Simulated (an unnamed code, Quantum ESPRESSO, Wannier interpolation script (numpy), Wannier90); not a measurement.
# Berry curvature and Hall response of MnV, part 2 of 3

How large a transverse current does the Berry curvature of MnV drive, and how does it follow the filling?

Quantum ESPRESSO and Wannier90; PBE, plane waves, spinors with spin–orbit coupling; Wannier interpolation.

So far. Step 2 (SCF on spinors): The largest moment ends at 0.16 μB, far under the largest typed one.

## 7. Check of the interpolation

Level of this step: PBE plane-wave DFT on spinors with spin-orbit coupling, PseudoDojo norm-conserving fully relativistic potentials; Wannier interpolation (Wannier90).

Before any sum the model is held against the path.

File w.win:

```
(the same file with)
geninterp = true
```

Started as:

```bash
$ OMP_NUM_THREADS=1 postw90.x w > geninterp.out
```

Log:

```text
[excerpt: banners, tables of k-points and intermediate centres left out]
                                    SYSTEM
                                    ------
                              Lattice Vectors (Ang)
                    a_1     1.439118  -2.083578   0.000000
                    a_2     1.439118   2.083578   0.000000
                    a_3     0.000000   0.000000   3.969126
                   Unit Cell Volume:      23.80296  (Ang^3)
                        Reciprocal-Space Vectors (Ang^-1)
                    b_1     2.182999  -1.507787   0.000000
                    b_2     2.182999   1.507787  -0.000000
                    b_3    -0.000000   0.000000   1.583015
 *----------------------------------------------------------------------------*
 |   Site       Fractional Coordinate          Cartesian Coordinate (Ang)     |
 +----------------------------------------------------------------------------+
 | mn   1   0.00000   0.00000   0.00000   |    0.00000   0.00000   0.00000    |
 | v    1   0.50000   0.50000   0.50000   |    1.43912   0.00000   1.98456    |
 *----------------------------------------------------------------------------*
 *-------------------------------- POSTW90 -----------------------------------*
 |  Number of Wannier Functions               :                36             |
 |  Number of electrons per state             :                 1             |
 |  Scissor shift applied to conduction bands :             0.000             |
 |  Number of valence bands                   :       not defined             |
 |  Fermi energy (eV)                         :             0.000             |
 |  Output verbosity (1=low, 5=high)          :                 1             |
 |  Timing Level (1=low, 5=high)              :                 1             |
[... cut ...]
 *----------------------------------------------------------------------------*
 *------------------------Generic Band Interpolation--------------------------*
 |  Compute Properties at given k-points      :                 T             |
 |  Calculate band gradients                  :                 F             |
 |  Write data into a single file             :                 T             |
 *----------------------------------------------------------------------------*
 *---------------------------------- K-MESH ----------------------------------*
 +----------------------------------------------------------------------------+
 |                    Distance to Nearest-Neighbour Shells                    |
 |                    ------------------------------------                    |
 |          Shell             Distance (Ang^-1)          Multiplicity         |
 |          -----             -----------------          ------------         |
 +----------------------------------------------------------------------------+
 | The b-vectors are chosen automatically                                     |
 | The following shells are used:                       1,  2,  3             |
 +----------------------------------------------------------------------------+
 |                        Shell   # Nearest-Neighbours                        |
 |                        -----   --------------------                        |
 |                          1               2                                 |
 |                          2               4                                 |
 |                          3               2                                 |
 +----------------------------------------------------------------------------+
 | Completeness relation is fully satisfied [Eq. (B1), PRB 56, 12847 (1997)]  |
 +----------------------------------------------------------------------------+
 |                  b_k Vectors (Ang^-1) and Weights (Ang^2)                  |
 |                  ----------------------------------------                  |
 |            No.         b_k(x)      b_k(y)      b_k(z)        w_b           |
 |            ---        --------------------------------     --------        |
 +----------------------------------------------------------------------------+
 |                           b_k Directions (Ang^-1)                          |
 |                           -----------------------                          |
 |            No.           x           y           z                         |
 |            ---        --------------------------------                     |
 +----------------------------------------------------------------------------+
 Reading restart information from file w.chk :
 written on   at 21:49:36 ... done
 *---------------------------------------------------------------------------*
 |                      Generic Band Interpolation routines                  |
 *---------------------------------------------------------------------------*
 |                                All done.                                  |
 *---------------------------------------------------------------------------*
 *===========================================================================*
 *===========================================================================*
 All done: postw90 exiting
```

Hardware: 1 MPI rank of Arm Neoverse V2, shared host.

Wannier model against the run's bands. Electronic bands along the path, in eV, zero at the Fermi level; # counts the bands kept:

| point | #9 | #10 | #11 | #12 | #13 | #14 | #15 | #16 |
| --- | --- | --- | --- | --- | --- | --- | --- | --- |
| Γ | -0.91 | -0.81 | -0.29 | -0.27 | 0.38 | 0.58 | 0.60 | 0.74 |
| halfway | -1.47 | -1.34 | -0.69 | -0.60 | 0.79 | 0.80 | 1.18 | 1.22 |
| Y | 0.66 | 0.67 | 1.24 | 1.32 | 1.39 | 1.52 | 1.79 | 1.85 |
| halfway | -0.29 | -0.25 | 1.27 | 1.35 | 1.73 | 1.78 | 1.81 | 1.86 |
| C0 | -1.30 | -1.25 | 1.17 | 1.18 | 1.33 | 1.36 | 1.41 | 1.43 |
| halfway | -1.72 | -1.63 | -1.30 | -1.24 | 0.07 | 0.25 | 0.66 | 0.88 |
| Σ0 | -1.30 | -1.25 | 1.17 | 1.18 | 1.33 | 1.36 | 1.41 | 1.43 |
| halfway | -0.77 | -0.65 | -0.61 | -0.61 | -0.36 | -0.34 | 0.08 | 0.17 |
| Γ | -0.91 | -0.81 | -0.29 | -0.27 | 0.38 | 0.58 | 0.60 | 0.74 |
| halfway | -0.71 | -0.61 | -0.53 | -0.49 | -0.21 | -0.10 | 0.36 | 0.55 |
| Z | -0.86 | -0.79 | -0.43 | -0.36 | -0.16 | -0.03 | 0.07 | 0.14 |

The same for DFT:

| point | #9 | #10 | #11 | #12 | #13 | #14 | #15 | #16 |
| --- | --- | --- | --- | --- | --- | --- | --- | --- |
| Γ | -0.91 | -0.81 | -0.29 | -0.27 | 0.38 | 0.58 | 0.60 | 0.74 |
| Y | 0.66 | 0.67 | 1.24 | 1.32 | 1.39 | 1.52 | 1.79 | 1.85 |
| C0 | -1.28 | -1.23 | 1.17 | 1.18 | 1.33 | 1.37 | 1.41 | 1.43 |
| Σ0 | -1.28 | -1.23 | 1.17 | 1.18 | 1.33 | 1.37 | 1.41 | 1.43 |
| Γ | -0.91 | -0.81 | -0.29 | -0.27 | 0.38 | 0.58 | 0.60 | 0.74 |
| Z | -0.86 | -0.79 | -0.43 | -0.36 | -0.16 | -0.03 | 0.07 | 0.14 |

This step gave:

```
miss along the path near the Fermi energy, r.m.s.  : 0.0068 eV
miss along the path near the Fermi energy, largest : 0.0484 eV
```

## 8. Hall conductivity by postw90

postw90 sums the same curvature point by point at zero temperature, here on a coarse mesh as a check of size and sign.

File w.win:

```
(the same file with)
berry = true
berry_task = ahc
berry_kmesh = 14 14 8
berry_curv_adpt_kmesh = 3
berry_curv_adpt_kmesh_thresh = 50
fermi_energy_min = 17.9067
fermi_energy_max = 19.9067
fermi_energy_step = 0.1
```

Started as:

```bash
$ OMP_NUM_THREADS=1 mpirun -n 2 postw90.x w > ahc.out
```

Log:

```text
[excerpt: banners, tables of k-points and intermediate centres left out]
                                    SYSTEM
                                    ------
                              Lattice Vectors (Ang)
                    a_1     1.439118  -2.083578   0.000000
                    a_2     1.439118   2.083578   0.000000
                    a_3     0.000000   0.000000   3.969126
                   Unit Cell Volume:      23.80296  (Ang^3)
                        Reciprocal-Space Vectors (Ang^-1)
                    b_1     2.182999  -1.507787   0.000000
                    b_2     2.182999   1.507787  -0.000000
                    b_3    -0.000000   0.000000   1.583015
 *----------------------------------------------------------------------------*
 |   Site       Fractional Coordinate          Cartesian Coordinate (Ang)     |
 +----------------------------------------------------------------------------+
 | mn   1   0.00000   0.00000   0.00000   |    0.00000   0.00000   0.00000    |
 | v    1   0.50000   0.50000   0.50000   |    1.43912   0.00000   1.98456    |
 *----------------------------------------------------------------------------*
 *-------------------------------- POSTW90 -----------------------------------*
 |  Number of Wannier Functions               :                36             |
 |  Number of electrons per state             :                 1             |
 |  Scissor shift applied to conduction bands :             0.000             |
 |  Number of valence bands                   :       not defined             |
 |  Fermi energy     :      21 steps from   17.907 to   19.907 eV             |
 |  Output verbosity (1=low, 5=high)          :                 1             |
 |  Timing Level (1=low, 5=high)              :                 1             |
[... cut ...]
 ==========     0.7756     0.6166   -66.4271
 Fermi energy (ev):   18.9067
  Points triggering refinement:    0( 0.00%)
 AHC (S/cm)       x          y          z
 ==========    -3.4428     1.1492    28.7218
 Fermi energy (ev):   19.0067
  Points triggering refinement:    4( 0.26%)
 AHC (S/cm)       x          y          z
 ==========    -0.3367     0.4980  -109.5356
 Fermi energy (ev):   19.1067
  Points triggering refinement:    0( 0.00%)
 AHC (S/cm)       x          y          z
 ==========     3.6703    10.1468    49.6675
 Fermi energy (ev):   19.2067
  Points triggering refinement:    2( 0.13%)
 AHC (S/cm)       x          y          z
 ==========     0.1408    -1.8306   -46.3325
 Fermi energy (ev):   19.3067
  Points triggering refinement:    2( 0.13%)
 AHC (S/cm)       x          y          z
 ==========    16.8706    -5.1902    -7.7610
 Fermi energy (ev):   19.4067
  Points triggering refinement:   12( 0.77%)
 AHC (S/cm)       x          y          z
 ==========     0.4649   -21.8074   -24.4538
 Fermi energy (ev):   19.5067
  Points triggering refinement:    0( 0.00%)
 AHC (S/cm)       x          y          z
 ==========     1.4474     4.9651   -55.0322
 Fermi energy (ev):   19.6067
  Points triggering refinement:    2( 0.13%)
 AHC (S/cm)       x          y          z
 ==========    29.9896   -13.7076    39.7244
 Fermi energy (ev):   19.7067
  Points triggering refinement:    0( 0.00%)
 AHC (S/cm)       x          y          z
 ==========     2.7465     7.8361   131.8056
 Fermi energy (ev):   19.8067
  Points triggering refinement:    7( 0.45%)
 AHC (S/cm)       x          y          z
 ==========   -17.9993     0.3270   -74.0956
 Fermi energy (ev):   19.9067
  Points triggering refinement:    0( 0.00%)
 AHC (S/cm)       x          y          z
 ==========    -6.1772     3.6555    -2.3115
 *===========================================================================*
 *===========================================================================*
 All done: postw90 exiting
```

T = 0 K, mesh [14, 14, 8]. The anomalous Hall conductivity by shift of the Fermi energy, zero at the Fermi energy typed for the model:

| shift of the Fermi energy (eV) | yz (S/cm) | zx (S/cm) | xy (S/cm) |
| --- | --- | --- | --- |
| -1.000 | -4.4 | -1.1 | -85.6 |
| -0.900 | -1.3 | -11.6 | -91.4 |
| -0.800 | 7.7 | 1.8 | -45.1 |
| -0.700 | 1.4 | -4.1 | 13.5 |
| -0.600 | 0.5 | 6.5 | 37.3 |
| -0.500 | -18.7 | 0.2 | -87.1 |
| -0.400 | -11.1 | 0.8 | 85.5 |
| -0.300 | 1.3 | 0.7 | 54.4 |
| -0.200 | 34.8 | -11.4 | 308 |
| -0.100 | 0.8 | 0.6 | -66.4 |
| 0.000 | -3.4 | 1.1 | 28.7 |
| 0.100 | -0.3 | 0.5 | -110 |
| 0.200 | 3.7 | 10.1 | 49.7 |
| 0.300 | 0.1 | -1.8 | -46.3 |
| 0.400 | 16.9 | -5.2 | -7.8 |
| 0.500 | 0.5 | -21.8 | -24.5 |
| 0.600 | 1.4 | 5 | -55 |
| 0.700 | 30 | -13.7 | 39.7 |
| 0.800 | 2.7 | 7.8 | 132 |
| 0.900 | -18 | 0.3 | -74.1 |
| 1.000 | -6.2 | 3.7 | -2.3 |

The scan is centred on the Fermi energy typed for the model. At zero temperature and on this coarse mesh it is a rough check: at zero shift it gives (-3, 1, 29) S/cm, and the dense sum at 300 K, made further on, gives (0, 0, -6).

(Part 2 of 3 ends here.)

[Logs and program files are shortened in this print: banners, set-up blocks, solver, clock and traceback lines can be left out without a mark of their own.]

[Logs are printed without paths, hosts, clocks, repeated set-up lines and the standing remarks that a program may print on its own settings, such as how far it seeks lower states.]

[Hosts, paths, dates, database ids (printed as entryN), source tags and the programs' standing remarks are cut or masked in the printed files.]

[Where a cell is said to come from a database of computed structures, the database is the Materials Project.]

[Lattice constants of own cells that a recipe calls measured were typed without a cited source.]

[This study's Quantum ESPRESSO runs used version 7.5.]
